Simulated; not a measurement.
# How fast states decay through Ag3SI, part 2 of 2

How good a tunnel barrier is Ag3SI, and along which direction does it leak most?

PBE DFT, plane waves, PAW files (the session's first sound run).

So far. Step 3 (Complex bands): At the listed wavevectors the last open channel is at +0.00 eV and the next at +0.55 eV on the grid. At +0.25 eV, the grid energy nearest the filling level (the middle of the gap on the SCF mesh), the slowest state at the listed wavevectors decays with κ = 0.0878 Å⁻¹, its amplitude falling by e over 11 Å. Through 1 nm of this crystal that state's transmission falls by exp(−2 × 0.0878 Å⁻¹ × 10 Å) = 0.17.

### Step 5. A repeat with changed settings

This step: PBE DFT, plane waves, PAW files; complex bands by layer matching along the plane's normal; changed: scf.occupations.method = "cold", scf.occupations.width = 0.025.

This run repeats an earlier one, its twin (the complex run, plane (101)), with two settings changed (scf.occupations.method, scf.occupations.width; files written aside). It is meant to test how much rests on the smearing. Where the input is shown as a difference, that is against the step before, not the twin.

input.yaml reads:

```yaml
crystal:
  lattice:
    - [4.9577236183, 0.0, 0.0]
    - [0.0078431403, 4.9577174144, 0.0]
    - [-0.0078431403, -0.0078307422, 4.95771123]
  atoms:
    - { symbol: Ag, position: [0.618081, 0.474019, 0.027087] }
    - { symbol: Ag, position: [0.474019, 0.972913, 0.381919] }
    - { symbol: Ag, position: [0.972913, 0.618081, 0.525981] }
    - { symbol: S, position: [0.469196, 0.469196, 0.530804] }
    - { symbol: I, position: [0.001792, 0.001792, 0.998208] }
kpoints:
  mp_grid: { grid: [5, 5, 5] }
scf:
  occupations: { method: cold, width: 0.025 }
hamiltonian:
  xc: pbe
output:
  eigenvalues: true
  transmission:
    leads: [[0, 0]]
    kpoints: [[0.0, 0.0], [-0.1042, -0.3333], [0.4271, -0.1042]]
    e_range: [-1.0, 1.49]
    de: 0.05
```

Command:

```bash
$ dft run input.yaml --threads 2 --pin off --max-ram 4096MiB --backend cpu --events-out ev --progress --plain --runs-dir out
```

Numbers of over 12 decimals in the logs are rounded to 6 here.

Log:

```text
[...]
Crystal: 5 atoms, lattice volume = 121.856 Å³
Basis set: ecut = 420 eV, 2373 PW (Γ)
Bands: 48, of which v1, the nominal top of the filled ones, is band 40 counted from 1 (39 counted from 0)
Symmetry: 3 space group operations
[...]
k-points: 23 of 125 (time reversal used)
[...]
SCF iter   1: F=—  HF=-31187.077092 eV  |F-HF|=—  |Δ(HF+E_count)|=         —  Δρ=1.37e-3  dr2=2.81e-3  ethr=1.77e-3  ⟨swp⟩=7.6  Hψ=4534  notcnv=0  defer=7
[...]
SCF iter   6: F=-31187.077432 eV  HF=-31187.077432 eV  |F-HF|=4.72e-8  |Δ(HF+E_count)|=   3.57e-7  S|Δr|=    0.00e0  Δρ=4.98e-6  dr2=3.82e-8  ethr=1.25e-10  ⟨swp⟩=8.6  Hψ=3422  notcnv=0
SCF 1 converged in 6 iterations: F = -31187.077432 eV  dr2 = 3.82e-8
[...]
transmission: 7 of 21 steps passed
transmission: 14 of 21 steps passed
transmission: 21 of 21 steps passed
SCF converged after 6 iterations
Stability not checked: this state was not tested for a lower state beside it, because cold or Methfessel-Paxton smearing, or corrected tetrahedra, fill the levels in a way that the test cannot read (fill_not_monotonic; see scf.lower_state_search)
Free energy (F): -31187.077432 eV
[...]
Internal energy: -31187.077432 eV  (E = F + TS)
E sigma→0 (E₀):  -31187.077432 eV
Fermi energy:    9.618297 eV
Step filling:    the computed levels leave a gap of 0.5223 eV = 20.9 smearing widths at the electron count; against every level under it full and every level over it empty, smearing changes F+E_penalty+E_count by -3.72e-52 meV and its σ→0 estimate by -4.66e-49 meV
[...]
--- Band table (eV; the first three rows and the last of 23) ---
  k-point 0: bands = [... 36 lower, 7.3390, 8.8446, 9.0239, 9.0239, 9.8614, 11.7242, 11.7242, 16.4527, ... 4 higher]
  k-point 1: bands = [... 36 lower, 7.5336, 8.4240, 8.8293, 9.0075, 10.8131, 11.8975, 12.4984, 15.3104, ... 4 higher]
  k-point 2: bands = [... 36 lower, 7.9259, 8.1928, 8.5307, 8.8950, 12.1863, 12.4068, 13.3390, 13.9405, ... 4 higher]
  k-point 22: bands = [... 36 lower, 7.1783, 7.7990, 8.5601, 8.7002, 12.8293, 13.7817, 13.9928, 14.8986, ... 4 higher]
--- Transmission ---
  basis      : 221 plane waves across, 7 finite elements along
  points     : 3, as listed
[...]
crystal 0  : I1Ag3S1, at the sites [0, 0], period 4.9577 Å: whole cells are its period
[...]
channels       : 0.000000e0 a spin
[...]
slowest decay  : 0.0845 /Å at (0.0000, 0.0000)
```

Elapsed: 97 s, on 2 threads of Arm Neoverse N1, shared host; peak memory 0.71 GiB; 2.8 min of CPU time.

Numbers from this step:

- Fermi energy: 9.618 eV
- level to which the leads are filled: 0 eV from the Fermi level
- decay constant at the filling level, zone centre: 0.08449 Å⁻¹
- decay constant at the filling level, slowest listed point: 0.0845 Å⁻¹

K parallel (0, 0); values up to 1.5 1/Å, a degenerate pair printed once or twice; energies at which all values exceed this have no row. Im kz of the slowest decaying states against energy, zero at the Fermi level:

| energy (eV) | decay 1 (Å⁻¹) | decay 2 (Å⁻¹) | decay 3 (Å⁻¹) | decay 4 (Å⁻¹) |
| --- | --- | --- | --- | --- |
| -1.000 | 0.220 | 0.352 | 0.487 | 0.701 |
| -0.800 | 0.122 | 0.301 | 0.412 | 0.711 |
| -0.600 | 0.243 | 0.347 | 0.720 | 1.17 |
| -0.400 | 0.0929 | 0.316 | 0.353 | 0.731 |
| -0.200 | 0.0982 | 0.367 | 0.410 | 0.707 |
| 0.000 | 0.0845 | 0.401 | 0.446 | 0.696 |
| 0.200 | 0.0396 | 0.345 | 0.474 | 0.507 |
| 0.400 | 0.322 | 0.495 | 0.569 | 0.683 |
| 0.600 | 0.303 | 0.515 | 0.623 | 0.679 |
| 0.800 | 0.284 | 0.533 | 0.672 | 0.674 |
| 1.000 | 0.264 | 0.555 | 0.669 | 0.718 |
| 1.200 | 0.242 | 0.582 | 0.663 | 0.691 |
| 1.400 | 0.217 | 0.553 | 0.606 | 0.657 |

K parallel (0, 0). The Re kz of states that move upwards by energy, zero at the Fermi level:

| energy (eV) | channel 1 (Å⁻¹) | channel 2 (Å⁻¹) |
| --- | --- | --- |
| -1.000 | -0.440 | -0.163 |
| -0.900 | -0.363 | -0.120 |
| -0.750 | -0.577 | -0.196 |
| -0.650 | -0.359 | -0.0528 |
| -0.550 | - | - |
| -0.400 | - | - |
| -0.300 | - | - |
| -0.200 | - | - |
| -0.050 | - | - |
| 0.000 | - | - |
| 0.050 | - | - |
| 0.150 | - | - |
| 0.300 | 0.0477 | - |
| 0.400 | 0.0823 | - |
| 0.500 | 0.109 | - |
| 0.650 | 0.144 | - |
| 0.750 | 0.166 | - |
| 0.850 | 0.186 | - |
| 1.000 | 0.216 | - |
| 1.100 | 0.235 | - |
| 1.200 | 0.254 | - |
| 1.350 | 0.282 | - |
| 1.450 | 0.301 | - |

K parallel (-0.1042, -0.3333); values up to 1.5 1/Å, a degenerate pair printed once or twice; energies at which all values exceed this have no row. Table of Im kz of the slowest decaying states by energy, zero at the Fermi level:

| energy (eV) | decay 1 (Å⁻¹) | decay 2 (Å⁻¹) | decay 3 (Å⁻¹) | decay 4 (Å⁻¹) |
| --- | --- | --- | --- | --- |
| -1.000 | 0.113 | 0.113 | 0.279 | 0.815 |
| -0.900 | 0.0620 | 0.108 | 0.289 | 0.771 |
| -0.800 | 0.121 | 0.135 | 0.294 | 0.723 |
| -0.700 | 0.0621 | 0.112 | 0.195 | 0.295 |
| -0.600 | 0.0719 | 0.180 | 0.233 | 0.295 |
| -0.500 | 0.224 | 0.258 | 0.297 | 0.610 |
| -0.400 | 0.243 | 0.276 | 0.291 | 0.581 |
| -0.300 | 0.184 | 0.292 | 0.327 | 0.556 |
| -0.200 | 0.158 | 0.254 | 0.311 | 0.361 |
| -0.100 | 0.252 | 0.296 | 0.331 | 0.388 |
| 0.000 | 0.304 | 0.328 | 0.350 | 0.412 |
| 0.100 | 0.340 | 0.355 | 0.367 | 0.433 |
| 0.200 | 0.367 | 0.379 | 0.383 | 0.449 |
| 0.250 | 0.378 | 0.390 | 0.390 | 0.454 |
| 0.350 | 0.394 | 0.404 | 0.411 | 0.457 |
| 0.450 | 0.401 | 0.415 | 0.434 | 0.446 |
| 0.550 | 0.402 | 0.424 | 0.434 | 0.459 |
| 0.650 | 0.401 | 0.420 | 0.422 | 0.455 |
| 0.750 | 0.393 | 0.398 | 0.415 | 0.449 |
| 0.850 | 0.362 | 0.395 | 0.414 | 0.441 |
| 0.950 | 0.340 | 0.390 | 0.407 | 0.432 |
| 1.050 | 0.323 | 0.383 | 0.399 | 0.422 |
| 1.150 | 0.307 | 0.374 | 0.391 | 0.411 |
| 1.250 | 0.292 | 0.363 | 0.382 | 0.398 |
| 1.350 | 0.277 | 0.351 | 0.373 | 0.383 |
| 1.450 | 0.262 | 0.336 | 0.364 | 0.368 |

K parallel (0.4271, -0.1042); values up to 1.5 1/Å, a degenerate pair printed once or twice; energies at which all values exceed this have no row. Table of Im kz of the slowest decaying states by energy, zero at the Fermi level:

| energy (eV) | decay 1 (Å⁻¹) | decay 2 (Å⁻¹) | decay 3 (Å⁻¹) | decay 4 (Å⁻¹) |
| --- | --- | --- | --- | --- |
| -1.000 | 0.0797 | 0.161 | 0.196 | 0.466 |
| -0.900 | 0.103 | 0.171 | 0.220 | 0.419 |
| -0.800 | 0.0881 | 0.227 | 0.251 | 0.384 |
| -0.700 | 0.295 | 0.296 | 0.366 | 0.831 |
| -0.600 | 0.102 | 0.334 | 0.337 | 0.359 |
| -0.500 | 0.111 | 0.357 | 0.361 | 0.367 |
| -0.400 | 0.0724 | 0.358 | 0.382 | 0.389 |
| -0.300 | 0.359 | 0.398 | 0.405 | 0.761 |
| -0.200 | 0.106 | 0.149 | 0.361 | 0.410 |
| -0.100 | 0.181 | 0.203 | 0.363 | 0.420 |
| 0.000 | 0.229 | 0.242 | 0.364 | 0.429 |
| 0.100 | 0.266 | 0.273 | 0.364 | 0.435 |
| 0.200 | 0.298 | 0.300 | 0.365 | 0.440 |
| 0.250 | 0.312 | 0.313 | 0.364 | 0.441 |
| 0.350 | 0.335 | 0.339 | 0.364 | 0.444 |
| 0.450 | 0.357 | 0.362 | 0.363 | 0.446 |
| 0.550 | 0.360 | 0.378 | 0.382 | 0.447 |
| 0.650 | 0.358 | 0.393 | 0.398 | 0.446 |
| 0.750 | 0.355 | 0.397 | 0.414 | 0.445 |
| 0.850 | 0.351 | 0.396 | 0.423 | 0.443 |
| 0.950 | 0.346 | 0.391 | 0.426 | 0.440 |
| 1.050 | 0.341 | 0.384 | 0.425 | 0.435 |
| 1.150 | 0.335 | 0.373 | 0.420 | 0.429 |
| 1.250 | 0.328 | 0.358 | 0.413 | 0.423 |
| 1.350 | 0.321 | 0.337 | 0.403 | 0.421 |
| 1.450 | 0.311 | 0.312 | 0.388 | 0.424 |

The filling level or the zero moved, so the decay constant is read at +0.00 eV here and at +0.25 eV in the twin, and the two can't be compared directly.

### Step 6. Summary of results

| Property | Result |
| --- | --- |
| band gap | 0.490 eV |
| least decay constant at mid-gap, normal to (101) | 0.0878 Å⁻¹ |
| least decay constant on a mesh, normal to (101) | 0.0878 Å⁻¹ |

**Reading.** With PBE, the slowest decay at the wavevectors tried is κ = 0.0878 Å⁻¹, normal to (101). Through such a film the transmission near mid-gap falls as exp(−2κd), a factor of ten every 13 Å. A free electron under a barrier of half the gap would need a mass of 0.12 mₑ to decay at this rate. A semilocal functional narrows gaps, while spin-orbit coupling, left out here, narrows them in compounds of heavy elements, so the error in κ can go either way.

[Logs are printed without paths, hosts, clocks, repeated set-up lines and the standing remarks that a program may print on its own settings, such as how far it seeks lower states.]

[Hosts, paths, dates, database ids (printed as entryN), source tags and the programs' standing remarks are cut or masked in the printed files.]
